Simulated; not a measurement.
The crystal is WSe2 (P6_3/mmc).

The database entry behind the starting cell differs from later determinations by our own check (a about 0.2 % long), so it need not match the best structure at ambient conditions.

```yaml
crystal:
  lattice:
    - [3.29000, 0.00000, 0.00000]
    - [-1.64500, 2.84922, 0.00000]
    - [0.00000, 0.00000, 12.97000]
  atoms:
    - { symbol: W, position: [0.33333, 0.66667, 0.25000] }
    - { symbol: W, position: [0.66667, 0.33333, 0.75000] }
    - { symbol: Se, position: [0.33333, 0.66667, 0.62100] }
    - { symbol: Se, position: [0.66667, 0.33333, 0.12100] }
    - { symbol: Se, position: [0.33333, 0.66667, 0.87900] }
    - { symbol: Se, position: [0.66667, 0.33333, 0.37900] }
```

The cell and positions come from the Crystallography Open Database and are kept as given unless a step says otherwise. Spin-orbit coupling is left out unless a run names it.

Gaps computed with an electronic-structure code without a self-energy: PBE 0.97 eV, PBE+SOC 0.90 eV and HSE06 1.45 eV.

**Question.** What gap should G0W0 on PBE give (6×6×2 mesh, 2045 empty bands, screening to 380 eV, hard PAW files)?

About 1.32 eV: on its mesh the run moves the gap from 0.98 eV by +0.35 eV. Among the scalar-relativistic levels given, HSE06 is nearest (+0.13 eV). Spin-orbit coupling is not in that value; its −0.07 eV at the PBE level would bring it to about 1.25 eV. Bands and cutoff are finite, so the gap is not at the basis limit. The miss can reach some tenths of an eV and take either sign; the mesh is an error of its own. The 6×6×2 mesh is coarse for this cell (its supercell is 20 Å along the shortest edge). The RPA ε∞ on it, from the PBE start, is 7.11 and 15.20; such meshes misread the long-range screening, most where the gap is narrow. The many-body steps are scalar-relativistic: spin-orbit coupling is not in them.

Wall times in the study that this comes from, which may hold more runs than are used here (WSe2, 6 atoms), all on 1 × NVIDIA H100 80GB HBM3 (shared by up to 3 runs) with 4 threads of AMD EPYC 7R13 (Zen 3), shared host:

| run | level | k-mesh | cutoff | empty bands | screening cutoff | frequencies | wall time |
| --- | --- | --- | --- | --- | --- | --- | --- |
| SCF and bands | PBE | 12×12×2 | 420 eV | – | – | – | 13 s |
| G0W0 | PBE | 6×6×2 | 760 eV | 2045 | 380 eV | contour deformation | 5.5 min |
| SCF and bands | HSE06 | 6×6×2 | 420 eV | – | – | – | 34 s |
| SCF and bands | PBE, spin-orbit | 12×12×2 | 420 eV | – | – | – | 8.6 s |

[Paths, hosts, dates, memory and timing lines, banners, echoed tables and standing remarks are left out of the program output.]

[Logs are printed without paths, hosts, clocks, repeated set-up lines and the standing remarks that a program may print on its own settings, such as how far it seeks lower states.]

[Runs of the session that timed out or met a known fault of the program may be left out.]

[Cells called generated may have been cut or substituted from an entry of the Crystallography Open Database or the Materials Project.]

[Hosts, paths, dates, database ids (printed as entryN), source tags and the programs' standing remarks are cut or masked in the printed files.]
